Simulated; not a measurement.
Entries from a set of simulations; values are calculated unless marked as measured.

```cif
data_cspbcl3
_symmetry_space_group_name_H-M 'Pm-3m'
_symmetry_Int_Tables_number 221
_cell_length_a 5.6187
_cell_length_b 5.6187
_cell_length_c 5.6187
_cell_angle_alpha 90.000
_cell_angle_beta 90.000
_cell_angle_gamma 90.000
_cell_volume 177.38
loop_
_atom_site_label
_atom_site_type_symbol
_atom_site_symmetry_multiplicity
_atom_site_Wyckoff_symbol
_atom_site_fract_x
_atom_site_fract_y
_atom_site_fract_z
_atom_site_occupancy
Cs1 Cs 1 a 0.00000 0.00000 0.00000 1
Pb1 Pb 1 b 0.50000 0.50000 0.50000 1
Cl1 Cl 3 c 0.50000 0.50000 0.00000 1
_calc_subject 'CsPbCl3 (Pm-3m): from the cell to its phonons'
_calc_method 'DFT PBEsol, scalar-relativistic, plane waves, PAW; PAW set soft_1'
_calc_program 'unnamed code'
_calc_settings_of_one_run 'cutoff 420 eV, 8×8×8 k-mesh, 2×2×2 q-mesh, fixed occupations, PAW set soft 1'
_calc_cost '6 runs, 18 min in all on 4 threads of Arm Neoverse V1, shared host (the runs of this entry)'
_calc_notes 'The program’s warnings: vibrations at or below zero. Spin-orbit coupling is left out, which can matter for the heavy elements here. The PAW files were made for PBE and serve the other functionals too. With the macroscopic field of the longitudinal modes the top of the zone-centre spectrum lies at 232 cm⁻¹, against 136 cm⁻¹ without it. With the field response the log warns that the k mesh is coarse for the force constants too, so the frequencies may not be converged. These are harmonic frequencies at zero temperature: anharmonic shifts, linewidths and thermal expansion are left out.'
_calc_space_group_after_relaxation_within_0p01_a 'Pm-3m'
_calc_volume_per_atom '35.5 Å³'
_calc_gap_on_the_k_mesh '1.84 eV'
_calc_highest_optical_mode_at_the_zone_centre_no_lo_to_term '136 cm⁻¹'
_calc_top_of_the_zone_centre_spectrum_with_the_field '232 cm⁻¹'
_calc_lowest_optical_zone_centre_mode '-21.6 cm⁻¹'
_calc_mean_high_frequency_dielectric_constant '4.04'
_calc_largest_born_charge_third_of_the_trace '3.95 e'
_calc_lowest_mode_on_the_q_mesh_acoustic_modes_at_gamma_apart '-47.9 cm⁻¹'
_calc_highest_frequency_on_the_path_or_at_a_solved_wavevector '263 cm⁻¹'
_calc_imaginary_modes_on_the_2x2x2_q_mesh 'yes'
```

[Logs are printed without paths, hosts, clocks, repeated set-up lines and the standing remarks that a program may print on its own settings, such as how far it seeks lower states.]

[Hosts, paths, dates, database ids (printed as entryN), source tags and the programs' standing remarks are cut or masked in the printed files.]
